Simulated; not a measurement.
# V_S in MgS (Fm-3m), charge −1, part 2 of 2

Aim: the structure, spin and electronic states of V_S in MgS (Fm-3m) with charge −1. The model is a cell of 54 host atoms with 1 S taken out.

Plane-wave PAW DFT, PBEsol; relaxation and single points of a defect supercell at fixed charge in a uniform background.

So far: The starting structure; Relaxation, PBEsol.

## 3. Single point on the relaxed structure

Level of this step: plane-wave PAW DFT, PBEsol; single point of a charged defect supercell on the structure relaxed with PBEsol.

Defect states can disperse in a cell of this size, so the energy is taken again at a 2×2×2 shifted mesh, on the relaxed structure. This run also reports how far each state near the gap is spread, and the spin density at the nuclei.

The sampling is now a 2×2×2 shifted mesh.

qm1_M1.point/input.yaml

```yaml
crystal:
  checkpoint: "../qm1_M1.relax.run"
  host: checkpoint
total_charge: -1
basis:
  ecutwfc: 420
  xc_grid: 2
hamiltonian:
  xc: pbesol
kpoints:
  mp_grid: { grid: [2, 2, 2], shift: [0.5, 0.5, 0.5] }
magnetization:
  spin_polarized: true
  initial_magnetization: 1
  spin_locking: { lock_magnetization: hard }
scf:
  occupations: { method: fermi_dirac, width: 0.01 }
  max_iter: 100
output:
  forces: true
  eigenvalues: true
  charged_corrections:
    epsilon: 5.53
    static_epsilon: 14.81
    defect_position: [0.5, 0.5, 0.5]
  eigenstates: { localisation: true }
  populations: true
  efg: {}
checkpoint:
  read: "../qm1_M1.relax.run"
  write: "../qm1_M1.point.run"
  compress: false
  write_wavefunctions: false
  write_every: 100000
```

Launch:

```console
$ dft run input.yaml --threads 4 --pin off --max-ram 7536MiB --backend cpu --events-out ev --progress --plain --runs-dir out
```

Numbers of over 12 decimals in the logs are rounded to 6 here.

What it wrote:

```text
[...]
crystal.checkpoint: the structure is that of <dir>, a `relax` run, at its step 5: its result, under pbesol at a charge of -1 e; 53 atoms read, 0 with a starting moment; crystal.structure_sha256 for this input is
[...]
Crystal: 53 atoms, lattice volume = 939.229 Å³
Basis set: ecut = 420 eV, 18197 PW (Γ), exchange–correlation on 150×150×150 points (8 copies of the dense FFT grid, shifted against one another)
Bands: 267, of which v1, the nominal top of the filled ones, is band 214 counted from 1 (213 counted from 0)
Symmetry: 1 space group operations
[...]
k-points: 4 of 8 (time reversal used)
[...]
Stability of the state it starts from, as read at its close in the collinear treatment: not read negative (Ritz values of 1 − χ₀K, real part plus size of imaginary part, from 1.1 to 1.7, by its mixing steps under no symmetry); [...]
Starting moments: Σ|m| = 1 μB on 53 of 53 sites; this step starts from the density that it was given
[...]
SCF iter   7: F=-74699.203023 eV  HF=-74699.203023 eV  |F-HF|=3.30e-9  |Δ(HF+E_count)|=   1.44e-8  Δρ=5.48e-7 (↑4.30e-7 ↓5.48e-7)  dr2=1.11e-8  dr2_m=3.93e-10  M=1.000 μB ∫|m|=1.012 μB  ethr=2.34e-11  ⟨swp⟩=15.2  Hψ=12022  notcnv=0
SCF 1 converged in 7 iterations: F = -74699.203023 eV  dr2 = 1.11e-8
[...]
SCF converged after 7 iterations
[...]
Magnetization: 1.0000 μB (214.0000 up, 213.0000 down)
Absolute magnetization: 1.0128 μB (∫|ρ↑−ρ↓|, with the PAW one-centre terms)
[...]
Per-site moments (μB) at R_I (Å): [(0.014579, 1.075741), (0.00207244, 1.067842), (0.012336, 1.065718), [... 50 left out ...]
Free energy (F): -74699.203023 eV
[...]
Internal energy: -74699.198183 eV  (E = F + TS)
E sigma→0 (E₀):  -74699.200603 eV
Entropy (-TS):   -0.004840 eV (-0.091 meV/atom)
Fermi energy:    9.447937 (↑ 9.543907, ↓ 8.460644) eV
[...]
--- Forces (eV/Å), atoms counted from 1 ---
  atom   1  Mg    -0.00300178     0.00012895     0.00223115
  atom   2  S      0.00459159     0.00255882    -0.00146937
  [... 9 atoms left out ...]
  atom  12  S     -0.00691273     0.00465488     0.00816854
  [... 3 atoms left out ...]
  atom  16  S     -0.01342441     0.01164397    -0.00296331
  [... 11 atoms left out ...]
  atom  28  Mg     0.10216584     0.10786467    -0.10447610
  [... 2 atoms left out ...]
  atom  31  S     -0.00233398     0.01810840    -0.01568905
  atom  32  Mg     0.10333606    -0.11391690     0.10788680
  [... 1 atom left out ...]
  atom  34  Mg     0.10992427    -0.10198394    -0.10061638
  [... 8 atoms left out ...]
  atom  43  S      0.01464908     0.00041708    -0.01103356
  atom  44  Mg    -0.11245471     0.10472016     0.10076043
  [... 1 atom left out ...]
  atom  46  Mg    -0.10359452     0.10900831    -0.10255022
  [... 3 atoms left out ...]
  atom  50  Mg    -0.10517199    -0.10773946     0.11997165
  [... 3 atoms left out ...]
  max |Σ_I F_I| component: 2.59e-7 eV/Å
--- PAW observables at the nuclei: V_zz in 10²¹ V/m², potentials from the cell's mean, atoms counted from 1 ---
  [... 22 lines on atoms farther from the defect left out ...]
  atom  12  S  V_zz =    +1.678509   η = 0.4511   by run symmetry: allowed
            electrostatic potential = -1633.143235 V   contact ρ = 19697.557784 e/Å³   contact ρ_s (e/Å³): all electrons +0.298064, valence +0.293778
  [... 6 lines on atoms farther from the defect left out ...]
  atom  16  S  V_zz =    +1.686286   η = 0.4501   by run symmetry: allowed
[...]
atom  28  Mg V_zz =    +0.535123   η = 0.0381   by run symmetry: allowed
[...]
atom  31  S  V_zz =    +1.698473   η = 0.4548   by run symmetry: allowed
[...]
atom  32  Mg V_zz =    +0.526382   η = 0.0505   by run symmetry: allowed
[...]
atom  34  Mg V_zz =    +0.532775   η = 0.0392   by run symmetry: allowed
[...]
atom  43  S  V_zz =    +1.701511   η = 0.4568   by run symmetry: allowed
[...]
atom  44  Mg V_zz =    +0.530088   η = 0.0398   by run symmetry: allowed
[...]
atom  46  Mg V_zz =    +0.533301   η = 0.0377   by run symmetry: allowed
[...]
atom  50  Mg V_zz =    +0.523772   η = 0.0391   by run symmetry: allowed
[...]
--- Charged-cell corrections in eV (Makov–Payne, q = -1.000 e, ε = 5.530 of the electrons, 14.810 with the ions) ---
[...]
E_corr1          = +0.383983  (monopole, q²α_M/2εL)
  F Makov-Payne    = n/a  (the rows are of the electrons' constant alone; dft place-levels tells what screens the charge)
[...]
--- Band table (eV; the first three rows and the last of 8) ---
[...]
[... further k-points left out ...]
--- Löwdin populations: 53 sites ---
  site symbol       q [e]    m [muB]
     0     Mg      8.5976     0.0301
     1      S      7.2872     0.0005
  [... 9 atoms left out ...]
    11      S      7.2846     0.0031
  [... 3 atoms left out ...]
    15      S      7.2847     0.0031
  [... 11 atoms left out ...]
    27     Mg      8.7326     0.0471
  [... 2 atoms left out ...]
    30      S      7.2848     0.0031
    31     Mg      8.7362     0.0472
  [... 1 atom left out ...]
    33     Mg      8.7344     0.0473
  [... 8 atoms left out ...]
    42      S      7.2848     0.0031
    43     Mg      8.7355     0.0472
  [... 1 atom left out ...]
    45     Mg      8.7340     0.0473
  [... 3 atoms left out ...]
    49     Mg      8.7382     0.0469
  [... 3 atoms left out ...]
  spilling = 0.011214 (of n_electrons = 427.000000)
```

It took 2.2 min on 4 threads of Arm Neoverse V2, shared host; peak memory 4.8 GiB.

Under PBEsol at a 2×2×2 shifted mesh the largest force component on this structure is 0.18 eV/Å, so it isn't at rest in these settings.

States next to the filling edge at the first k-point, on the run's own zero (eigenstates.tsv). The participation number counts the atoms that a state is spread over, of 53; bands count from 0.

| spin | band | energy (eV) | occupation | participation | largest share on | share |
| --- | --- | --- | --- | --- | --- | --- |
| down | 207 | 5.802 | 1.00 | 28.4 | S24 | 0.05 |
| down | 208 | 5.917 | 1.00 | 28.3 | S37 | 0.06 |
| down | 209 | 5.917 | 1.00 | 28.3 | S14 | 0.06 |
| down | 210 | 6.182 | 1.00 | 28.2 | S37 | 0.05 |
| down | 211 | 6.183 | 1.00 | 28.2 | S49 | 0.06 |
| down | 212 | 7.245 | 1.00 | 13.6 | Mg50 | 0.11 |
| down | 213 | 9.663 | 0.00 | 24.9 | Mg50 | 0.07 |
| down | 214 | 9.906 | 0.00 | 38.3 | Mg30 | 0.05 |
| down | 215 | 9.906 | 0.00 | 38.3 | Mg15 | 0.05 |
| down | 216 | 9.987 | 0.00 | 34.3 | Mg52 | 0.07 |
| down | 217 | 10.201 | 0.00 | 40.7 | Mg30 | 0.05 |
| up | 207 | 5.793 | 1.00 | 28.5 | S24 | 0.05 |
| up | 208 | 5.908 | 1.00 | 28.3 | S37 | 0.06 |
| up | 209 | 5.908 | 1.00 | 28.3 | S14 | 0.06 |
| up | 210 | 6.174 | 1.00 | 28.2 | S37 | 0.06 |
| up | 211 | 6.174 | 1.00 | 28.2 | S49 | 0.06 |
| up | 212 | 7.147 | 1.00 | 13.9 | Mg50 | 0.11 |
| up | 213 | 9.598 | 0.01 | 24.1 | Mg50 | 0.07 |
| up | 214 | 9.864 | 0.00 | 38.5 | Mg30 | 0.05 |
| up | 215 | 9.864 | 0.00 | 38.5 | Mg15 | 0.05 |
| up | 216 | 9.946 | 0.00 | 34.8 | Mg52 | 0.07 |
| up | 217 | 10.152 | 0.00 | 40.2 | Mg32 | 0.05 |

Löwdin populations of the atoms near the centre, and their excess over far atoms of the same element, which can also hold differences between inequivalent host sites (the log counts sites from 0):

| atom | distance from the centre (Å) | electrons | excess |
| --- | --- | --- | --- |
| Mg50 | 2.46 | 8.738 | 0.152 |
| Mg32 | 2.46 | 8.736 | 0.150 |
| Mg44 | 2.47 | 8.735 | 0.149 |
| Mg34 | 2.47 | 8.734 | 0.148 |
| Mg46 | 2.47 | 8.734 | 0.148 |
| Mg28 | 2.48 | 8.733 | 0.147 |
| S12 | 3.64 | 7.285 | -0.006 |
| S31 | 3.64 | 7.285 | -0.006 |

The atoms' spheres hold 0.45 of the 1 μB, none over 0.03 μB.

Contact couplings A = (2/3) μ0 ge μB gN μN ρs / (2S h), for each element's most abundant magnetic isotope:

| atom | isotope | distance from the centre (Å) | contact spin density (e/Å³) | A (MHz) |
| --- | --- | --- | --- | --- |
| Mg46 | 25Mg | 2.47 | 0.785 | -31.8 |
| Mg34 | 25Mg | 2.47 | 0.785 | -31.8 |
| Mg32 | 25Mg | 2.46 | 0.784 | -31.8 |
| Mg44 | 25Mg | 2.47 | 0.784 | -31.8 |
| Mg28 | 25Mg | 2.48 | 0.782 | -31.7 |
| Mg50 | 25Mg | 2.46 | 0.781 | -31.7 |
| Mg1 | 25Mg | 7.77 | 0.610 | -24.7 |
| Mg38 | 25Mg | 5.80 | 0.506 | -20.5 |
| Mg30 | 25Mg | 5.80 | 0.506 | -20.5 |
| Mg15 | 25Mg | 5.80 | 0.505 | -20.5 |

From the caveats of place-levels on the PBEsol run of this state at a 2×2×2 shifted mesh, each cut to its opening words:

- charge −1 (1 μB): it parts from the run at its places by a charge that spreads by about 2.7 Å along one vector (1.6 Å or more is wide), by its potential at epsilon 5.53, taken [...]
- charge −1 (1 μB): a band-filling correction moves a carrier to the host's band edge, which changes its energy by -0.450 eV
- charge −1 (1 μB): its alignment with the host at atomic sites is doubtful: the cell is too small to show whether the defect's potential has decayed: take a larger one
- charge −1 (1 μB): the host's ions (past the first shell or, of a walk that freed a part, those that it held) aren't shown at rest: they stand up to 0.040 Å off their sites, 0.14 [...]
- charge −1 (1 μB): its moments are held at its close (magnetization.spin_locking), by a field of 0.096 eV a Bohr magneton, and its energy and levels are of the state that this [...]

## 4. Results

* charge: −1
* total moment: 1.00 μB, locked in the input
* energy gained in the first finished relaxation of this state as set up: 0.50 eV, from the randomly displaced start
* largest displacement from the ideal sites: 0.14 Å
* atoms nearest to the centre: Mg 2.46, Mg 2.46, Mg 2.47, Mg 2.47, Mg 2.47, Mg 2.48 Å
* states at the filling edge: filled in part

What this shows: At charge −1 the cell relaxes by 0.50 eV from its start (a figure that depends in part on that start) in its first finished relaxation; after the last one (PBEsol) atoms stand up to 0.14 Å from the ideal sites. place-levels (PBEsol) holds charge −1 at 1 μB, and puts (0/−1) at 2.82 eV (with band filling) above the valence top, with a gap of 2.73 eV. The energy fell by 0.499 eV from the randomly displaced start; against the sites as typed, Mg50 ends farthest off, by 0.14 Å. Against a neutral run at the same places, place-levels reads the difference in charge as wide (2.67 Å where it is widest against the cell, wide from 1.55 Å); the carrier so read can be that of either run. Under PBEsol at a 2×2×2 shifted mesh, some levels at the filling edge are filled in part, under a smearing of 0.01 eV. Under PBEsol at a 2×2×2 shifted mesh, the place-levels run that reads this state adds a band-filling term of -0.45 eV, which it does where it finds carriers beyond a band edge of the host. Under PBEsol the spin or a carrier reads as spread out; as far as it is, those hyperfine couplings shrink as the cell grows and aren't those of a centre alone. What this leaves open: PBEsol makes the gap too small and tends to spread out bound carriers; force components of up to 0.18 eV/Å remain in a run at the final settings.

[Logs are printed without paths, hosts, clocks, repeated set-up lines and the standing remarks that a program may print on its own settings, such as how far it seeks lower states.]

[Hosts, paths, dates, database ids (printed as entryN), source tags and the programs' standing remarks are cut or masked in the printed files.]

[A defect's name tells the site on which it was built; relaxed atoms can leave that site.]

[For some hosts the program warned that the k-mesh of the response run may be too coarse for force constants and the static dielectric constant; such warnings are not shown here.]
